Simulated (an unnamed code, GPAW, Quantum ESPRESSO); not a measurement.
# Monolayer T-HfS2: surface electronic structure, part 5 of 8

Aim: the bands that angle-resolved photoemission would see on monolayer T-HfS2, and the vacuum level.

unnamed code, Quantum ESPRESSO 7.5 and GPAW 26.7.0; DFT, PBE, plane-wave PAW, default files, scalar-relativistic (the session's first sound run).

So far. Step 4 (Bands by layer): The largest force component on a free atom is 0.084 eV/Å. The relaxation held a dispersion term that this run leaves out, so the two needn't agree; the term doesn't enter the levels.

### 8. Projected DOS and spectra

Level of this step: DFT, PBE, plane waves, ultrasoft GBRV pseudopotentials, scalar-relativistic (Quantum ESPRESSO).

projwfc.x splits the states by atom and shell, which the spectra need, since each shell has its own cross section.

Input file projwfc.in:

```
&projwfc
  prefix = 'pes'
  outdir = './tmp'
  filpdos = 'pes'
  ngauss = 0
  degauss = 0.00882
  DeltaE = 0.05
  Emin = -31.53
  Emax = 10.47
/
```

On the command line:

```bash
> OMP_NUM_THREADS=1 mpirun -n 4 projwfc.x -in projwfc.in > projwfc.out
```

Output:

```text
[banner, memory and clock lines left out]
Program PROJWFC v.7.5 starts

          URL

     ./tmp/pes.save/

     IMPORTANT: XC functional enforced from input :
     Exchange-correlation= PBE
                           (   1   4   3   4   0   0   0)
     Any further DFT definition will be discarded
     Please, verify this is what you really want

     Check: negative core charge=   -0.000015

     negative rho (up, down):  1.110E-01 0.000E+00

     Gaussian broadening (read from input): ngauss,degauss=   0    0.008820

     Calling projwave ....
     one sub-group per band group will be used

     linear algebra parallelized on   4 procs

  Problem Sizes
  natomwfc =           21
  nx       =           11
  nbnd     =           20
  nkstot   =           19
  npwx     =         1503
  nkb      =           62

     Atomic states used for projection
     (read from pseudopotential files):

     state #   1: atom   1 (S  ), wfc  1 (l=0 m= 1)
     state #   2: atom   1 (S  ), wfc  2 (l=1 m= 1)
     state #   3: atom   1 (S  ), wfc  2 (l=1 m= 2)
     state #   4: atom   1 (S  ), wfc  2 (l=1 m= 3)
     state #   5: atom   2 (Hf ), wfc  1 (l=0 m= 1)
     state #   6: atom   2 (Hf ), wfc  2 (l=1 m= 1)
     state #   7: atom   2 (Hf ), wfc  2 (l=1 m= 2)
     state #   8: atom   2 (Hf ), wfc  2 (l=1 m= 3)
     state #   9: atom   2 (Hf ), wfc  3 (l=0 m= 1)
     state #  10: atom   2 (Hf ), wfc  4 (l=1 m= 1)
     state #  11: atom   2 (Hf ), wfc  4 (l=1 m= 2)
     state #  12: atom   2 (Hf ), wfc  4 (l=1 m= 3)
     state #  13: atom   2 (Hf ), wfc  5 (l=2 m= 1)
     state #  14: atom   2 (Hf ), wfc  5 (l=2 m= 2)
     state #  15: atom   2 (Hf ), wfc  5 (l=2 m= 3)
     state #  16: atom   2 (Hf ), wfc  5 (l=2 m= 4)
     state #  17: atom   2 (Hf ), wfc  5 (l=2 m= 5)
     state #  18: atom   3 (S  ), wfc  1 (l=0 m= 1)
     state #  19: atom   3 (S  ), wfc  2 (l=1 m= 1)
     state #  20: atom   3 (S  ), wfc  2 (l=1 m= 2)
     state #  21: atom   3 (S  ), wfc  2 (l=1 m= 3)

 k =   0.0000000000  0.0000000000  0.0000000000
==== e(   1) =   -63.90153 eV ====
     psi = 0.984*[#   5]+0.006*[#   2]+0.006*[#  19]+0.002*[#   1]+0.002*[#  18]

    |psi|^2 = 1.000
==== e(   2) =   -32.55853 eV ====
     psi = 0.986*[#   6]+0.004*[#   1]+0.004*[#  18]+0.003*[#  10]+0.001*[#   2]
          +0.001*[#  19]
    |psi|^2 = 1.000
==== e(   3) =   -32.44956 eV ====
     psi = 0.490*[#   7]+0.490*[#   8]+0.007*[#  11]+0.007*[#  12]+0.001*[#   3]
          +0.001*[#   4]+0.001*[#  20]+0.001*[#  21]
    |psi|^2 = 1.000
==== e(   4) =   -32.44956 eV ====
     psi = 0.490*[#   7]+0.490*[#   8]+0.007*[#  11]+0.007*[#  12]+0.001*[#   3]
          +0.001*[#   4]+0.001*[#  20]+0.001*[#  21]
    |psi|^2 = 1.000
==== e(   5) =   -14.76153 eV ====
     psi = 0.332*[#   1]+0.332*[#  18]+0.311*[#   9]+0.008*[#   2]+0.008*[#  19]
          +0.006*[#   5]+0.002*[#  13]
    |psi|^2 = 1.000
==== e(   6) =   -13.36607 eV ====
     psi = 0.354*[#   1]+0.354*[#  18]+0.280*[#  10]+0.011*[#   6]
    |psi|^2 = 0.999
==== e(   7) =    -5.98138 eV ====
     psi = 0.314*[#   2]+0.314*[#  19]+0.215*[#  13]+0.050*[#   9]+0.048*[#   1]
          +0.048*[#  18]+0.007*[#   5]
    |psi|^2 = 0.994
==== e(   8) =    -4.56303 eV ====
     psi = 0.165*[#  16]+0.165*[#  17]+0.139*[#   3]+0.139*[#   4]+0.139*[#  20]
          +0.139*[#  21]+0.054*[#  14]+0.054*[#  15]
    |psi|^2 = 0.992
==== e(   9) =    -4.56303 eV ====
     psi = 0.165*[#  16]+0.165*[#  17]+0.139*[#   3]+0.139*[#   4]+0.139*[#  20]
          +0.139*[#  21]+0.054*[#  14]+0.054*[#  15]
    |psi|^2 = 0.992
==== e(  10) =    -2.82940 eV ====
     psi = 0.488*[#   2]+0.488*[#  19]+0.011*[#  10]+0.002*[#   6]+0.002*[#   1]
          +0.002*[#  18]
    |psi|^2 = 0.993
==== e(  11) =    -1.97320 eV ====
     psi = 0.241*[#   3]+0.241*[#   4]+0.241*[#  20]+0.241*[#  21]+0.012*[#  11]
          +0.012*[#  12]+0.001*[#   7]+0.001*[#   8]
    |psi|^2 = 0.993
==== e(  12) =    -1.97320 eV ====
     psi = 0.241*[#   3]+0.241*[#   4]+0.241*[#  20]+0.241*[#  21]+0.012*[#  11]
          +0.012*[#  12]+0.001*[#   7]+0.001*[#   8]
    |psi|^2 = 0.993
==== e(  13) =     0.13513 eV ====
     psi = 0.305*[#  14]+0.305*[#  15]+0.167*[#  16]+0.167*[#  17]+0.003*[#   3]
          +0.003*[#   4]+0.003*[#  20]+0.003*[#  21]
    |psi|^2 = 0.955
==== e(  14) =     0.13513 eV ====
     psi = 0.305*[#  14]+0.305*[#  15]+0.167*[#  16]+0.167*[#  17]+0.003*[#   3]
          +0.003*[#   4]+0.003*[#  20]+0.003*[#  21]
    |psi|^2 = 0.955
==== e(  15) =     0.87724 eV ====
     psi = 0.716*[#  13]+0.073*[#   2]+0.073*[#  19]+0.053*[#   9]+0.015*[#   1]
          +0.015*[#  18]
    |psi|^2 = 0.946
==== e(  16) =     3.07067 eV ====
     psi = 0.162*[#   9]+0.029*[#   1]+0.029*[#  18]+0.021*[#   2]+0.021*[#  19]
          +0.001*[#  13]
    |psi|^2 = 0.264
[...]
psi = 0.145*[#  16]+0.145*[#  17]+0.113*[#  14]+0.113*[#  15]+0.106*[#   3]
          +0.106*[#   4]+0.106*[#  20]+0.106*[#  21]
[...]
+0.106*[#   4]+0.106*[#  20]+0.106*[#  21]
[...]
+0.001*[#  13]
[...]
k =   0.0000000000  0.0962250449  0.0000000000
[...]
+0.001*[#   1]+0.001*[#  18]
[...]
+0.001*[#  19]
[...]
+0.001*[#   3]+0.001*[#   4]+0.001*[#  20]+0.001*[#  21]
[...]
+0.001*[#   4]+0.001*[#  20]+0.001*[#  21]
[...]
+0.007*[#   2]+0.007*[#  19]+0.006*[#   5]+0.001*[#  13]
[...]
+0.003*[#  15]+0.002*[#  16]+0.002*[#  17]
[...]
+0.048*[#  18]+0.007*[#   5]+0.001*[#  11]+0.001*[#  12]
[...]
+0.125*[#  21]+0.045*[#  14]+0.045*[#  15]+0.035*[#   2]+0.035*[#  19]
          +0.018*[#  10]+0.002*[#  11]+0.002*[#  12]
[...]
+0.141*[#  21]+0.059*[#  14]+0.059*[#  15]+0.002*[#  11]+0.002*[#  12]

[...]
+0.020*[#  21]+0.003*[#  14]+0.003*[#  15]+0.003*[#  10]+0.003*[#   6]
          +0.003*[#  16]+0.003*[#  17]
[...]
+0.021*[#  14]+0.021*[#  15]+0.020*[#  13]+0.010*[#  11]+0.010*[#  12]
          +0.007*[#   1]+0.007*[#  16]+0.007*[#  17]+0.007*[#  18]+0.006*[#   2]
          +0.006*[#  19]+0.001*[#   7]+0.001*[#   8]
[...]
+0.025*[#  15]+0.014*[#  11]+0.014*[#  12]+0.008*[#  16]+0.008*[#  17]
          +0.001*[#   7]+0.001*[#   8]
[...]
+0.013*[#   3]+0.013*[#   4]+0.013*[#  20]+0.013*[#  21]+0.008*[#   9]
          +0.003*[#   1]+0.003*[#  18]+0.003*[#   2]+0.003*[#  19]
[...]
+0.051*[#  18]+0.006*[#   5]+0.004*[#  11]+0.004*[#  12]+0.004*[#  16]
[...]
+0.027*[#  15]+0.009*[#  11]+0.009*[#  12]+0.002*[#  13]
[...]
+0.001*[#   7]+0.001*[#   8]
[...]
+0.001*[#  12]+0.001*[#  10]
[...]
+0.013*[#   2]+0.013*[#  19]+0.008*[#   1]+0.008*[#  18]
[...]
+0.022*[#  21]+0.005*[#   9]+0.002*[#  11]+0.002*[#  12]
[...]
+0.003*[#   9]
[...]
+0.002*[#   1]+0.002*[#  18]+0.001*[#   2]+0.001*[#  19]
[...]
k =   0.0000000000  0.2886751346  0.0000000000
[...]
+0.002*[#   3]+0.002*[#   4]+0.002*[#  20]+0.002*[#  21]
[...]
+0.002*[#  20]+0.002*[#  21]+0.002*[#   1]+0.002*[#  18]
[...]
+0.039*[#   1]+0.039*[#  18]+0.019*[#  10]+0.004*[#   5]
[...]
+0.001*[#   6]
[...]
+0.001*[#   7]+0.001*[#   8]
[...]
+0.001*[#   7]+0.001*[#   8]
[...]
+0.011*[#  20]+0.011*[#  21]+0.009*[#   1]+0.009*[#  18]
[...]
+0.002*[#  18]
[...]
+0.002*[#   9]
[...]
+0.002*[#  20]+0.002*[#  21]
[...]
k =   0.0000000000  0.3849001795  0.0000000000
[...]
+0.003*[#  20]+0.003*[#  21]+0.002*[#   1]+0.002*[#  18]
[...]
+0.003*[#   7]+0.003*[#   8]
[...]
+0.002*[#   7]+0.002*[#   8]
[...]
+0.005*[#   1]+0.005*[#  18]
[...]
k =   0.0000000000  0.4811252243  0.0000000000
[...]
k =   0.0000000000 -0.5773502692  0.0000000000
[...]
+0.002*[#   9]
[...]
psi = 0.458*[#  16]+0.458*[#  17]+0.037*[#  14]+0.037*[#  15]
[...]
+0.001*[#  21]
[...]
k =   0.0833333333  0.1443375673  0.0000000000
[...]
psi = 0.986*[#   6]+0.004*[#   1]+0.004*[#  18]+0.002*[#  10]
[...]
+0.003*[#  12]
[...]
+0.007*[#  19]
[...]
+0.002*[#  18]
[...]
k =   0.0833333333  0.2405626122  0.0000000000
[...]
k =   0.0833333333  0.3367876570  0.0000000000
[...]
k =   0.0833333333  0.4330127019  0.0000000000
[...]
k =   0.0833333333  0.5292377468  0.0000000000
[...]
k =   0.1666666667  0.2886751346  0.0000000000
[...]
k =   0.1666666667  0.3849001795  0.0000000000
[...]
k =   0.1666666667  0.4811252243  0.0000000000
[...]
+0.004*[#   7]+0.004*[#   8]+0.002*[#   6]+0.002*[#   9]
[...]
+0.003*[#   1]+0.003*[#  18]+0.001*[#   7]+0.001*[#   8]
[...]
+0.012*[#  10]+0.003*[#   7]+0.003*[#   8]+0.001*[#   9]
[...]
k =   0.1666666667  0.5773502692  0.0000000000
[...]
k =   0.2500000000  0.4330127019  0.0000000000
[...]
+0.002*[#   9]+0.002*[#  11]+0.002*[#  12]
[...]
+0.001*[#   4]+0.001*[#  20]+0.001*[#  21]
[...]
+0.002*[#   1]+0.002*[#  18]+0.002*[#   6]
[...]
+0.021*[#   4]+0.021*[#  20]+0.021*[#  21]
[...]
+0.006*[#  14]+0.006*[#  15]+0.004*[#   5]
[...]
+0.019*[#  18]+0.009*[#  13]+0.003*[#   5]
[...]
k =   0.2500000000  0.5292377468  0.0000000000
[...]
+0.001*[#   7]+0.001*[#   8]+0.001*[#  10]
[...]
+0.002*[#   7]+0.002*[#   8]+0.001*[#   2]+0.001*[#  19]
[...]
+0.001*[#   7]+0.001*[#   8]
[...]
+0.013*[#  21]+0.010*[#   9]
[...]
+0.033*[#  21]+0.011*[#   9]
[...]
+0.004*[#  13]+0.003*[#  10]
[...]
+0.004*[#  10]+0.004*[#  11]+0.004*[#  12]
[...]
+0.009*[#  15]+0.002*[#  13]
[...]
+0.001*[#  10]+0.001*[#   9]
[...]
k =   0.3333333333  0.5773502692  0.0000000000
[...]
+0.003*[#   9]
[...]
+0.002*[#  10]
[...]
+0.032*[#  13]+0.005*[#   5]
[...]
+0.002*[#  18]
[...]
+0.002*[#  18]
[...]
+0.001*[#   8]
[...]
+0.028*[#  18]+0.027*[#  14]+0.027*[#  15]+0.014*[#   3]+0.014*[#   4]
          +0.014*[#  20]+0.014*[#  21]+0.008*[#  11]+0.008*[#  12]+0.001*[#   7]
          +0.001*[#   8]
[...]
+0.009*[#   6]
[...]
==== e(  13) =     0.85173 eV ====
     psi = 0.890*[#  13]+0.032*[#   9]+0.002*[#   3]+0.002*[#   4]+0.002*[#  20]
          +0.002*[#  21]
    |psi|^2 = 0.929
==== e(  14) =     1.69587 eV ====
     psi = 0.280*[#  16]+0.280*[#  17]+0.089*[#  14]+0.089*[#  15]+0.051*[#   2]
          +0.051*[#  19]+0.030*[#   3]+0.030*[#   4]+0.030*[#  20]+0.030*[#  21]

    |psi|^2 = 0.963
==== e(  15) =     1.69587 eV ====
     psi = 0.280*[#  16]+0.280*[#  17]+0.089*[#  14]+0.089*[#  15]+0.051*[#   2]
          +0.051*[#  19]+0.030*[#   3]+0.030*[#   4]+0.030*[#  20]+0.030*[#  21]

    |psi|^2 = 0.963
==== e(  16) =     3.98776 eV ====
     psi = 0.188*[#  14]+0.188*[#  15]+0.076*[#  16]+0.076*[#  17]+0.039*[#   2]
          +0.039*[#  19]+0.034*[#   3]+0.034*[#   4]+0.034*[#  20]+0.034*[#  21]
          +0.020*[#   1]+0.020*[#  18]+0.002*[#  11]+0.002*[#  12]
    |psi|^2 = 0.787
==== e(  17) =     3.98776 eV ====
     psi = 0.188*[#  14]+0.188*[#  15]+0.076*[#  16]+0.076*[#  17]+0.039*[#   2]
          +0.039*[#  19]+0.034*[#   3]+0.034*[#   4]+0.034*[#  20]+0.034*[#  21]
          +0.020*[#   1]+0.020*[#  18]+0.002*[#  11]+0.002*[#  12]
    |psi|^2 = 0.787
==== e(  18) =     5.98521 eV ====
     psi = 0.429*[#   9]+0.058*[#   3]+0.058*[#   4]+0.058*[#  20]+0.058*[#  21]
          +0.036*[#  13]+0.008*[#   5]
    |psi|^2 = 0.703
==== e(  19) =     7.20354 eV ====
     psi = 0.156*[#  11]+0.156*[#  12]+0.047*[#  14]+0.047*[#  15]+0.039*[#   1]
          +0.039*[#  18]+0.029*[#   2]+0.029*[#  19]+0.007*[#  16]+0.007*[#  17]
          +0.003*[#   3]+0.003*[#   4]+0.003*[#  20]+0.003*[#  21]
    |psi|^2 = 0.569
==== e(  20) =     7.20383 eV ====
     psi = 0.157*[#  11]+0.157*[#  12]+0.047*[#  14]+0.047*[#  15]+0.039*[#   1]
          +0.039*[#  18]+0.029*[#   2]+0.029*[#  19]+0.007*[#  16]+0.007*[#  17]
          +0.003*[#   3]+0.003*[#   4]+0.003*[#  20]+0.003*[#  21]
    |psi|^2 = 0.570

Lowdin Charges:

     Atom #   1: total charge =   5.9370, s =  1.5998,
     Atom #   1: total charge =   5.9370, p =  4.3372, pz=  1.5113, px=  1.4130, py=  1.4130,
     Atom #   1: total charge =   5.9370, d =  0.0000, dz2=  0.0000, dxz=  0.0000, dyz=  0.0000, dx2-y2=  0.0000, dxy=  0.0000,
     Atom #   2: total charge =  12.0513, s =  2.5196,
     Atom #   2: total charge =  12.0513, p =  7.3045, pz=  2.4545, px=  2.4250, py=  2.4250,
     Atom #   2: total charge =  12.0513, d =  2.2272, dz2=  0.2928, dxz=  0.5361, dyz=  0.5361, dx2-y2=  0.4311, dxy=  0.4311,
     Atom #   3: total charge =   5.9370, s =  1.5998,
     Atom #   3: total charge =   5.9370, p =  4.3372, pz=  1.5113, px=  1.4130, py=  1.4130,
     Atom #   3: total charge =   5.9370, d =  0.0000, dz2=  0.0000, dxz=  0.0000, dyz=  0.0000, dx2-y2=  0.0000, dxy=  0.0000,
     Spilling Parameter:   0.0031
```

Numbers from this step:

- gap from the DOS mesh: 1.323 eV
- share of occupied states in no projected shell: 0.0045 of the occupied states in the window

(Continued in part 6 of 8.)

[Logs are printed without paths, hosts, clocks, repeated set-up lines and the standing remarks that a program may print on its own settings, such as how far it seeks lower states.]

[Hosts, paths, dates, database ids (printed as entryN), source tags and the programs' standing remarks are cut or masked in the printed files.]

[Maps of the electrostatic potential energy from the unnamed code leave out the sawtooth potential of an applied field or a dipole correction, so their vacuum need not be flat; work functions include it.]
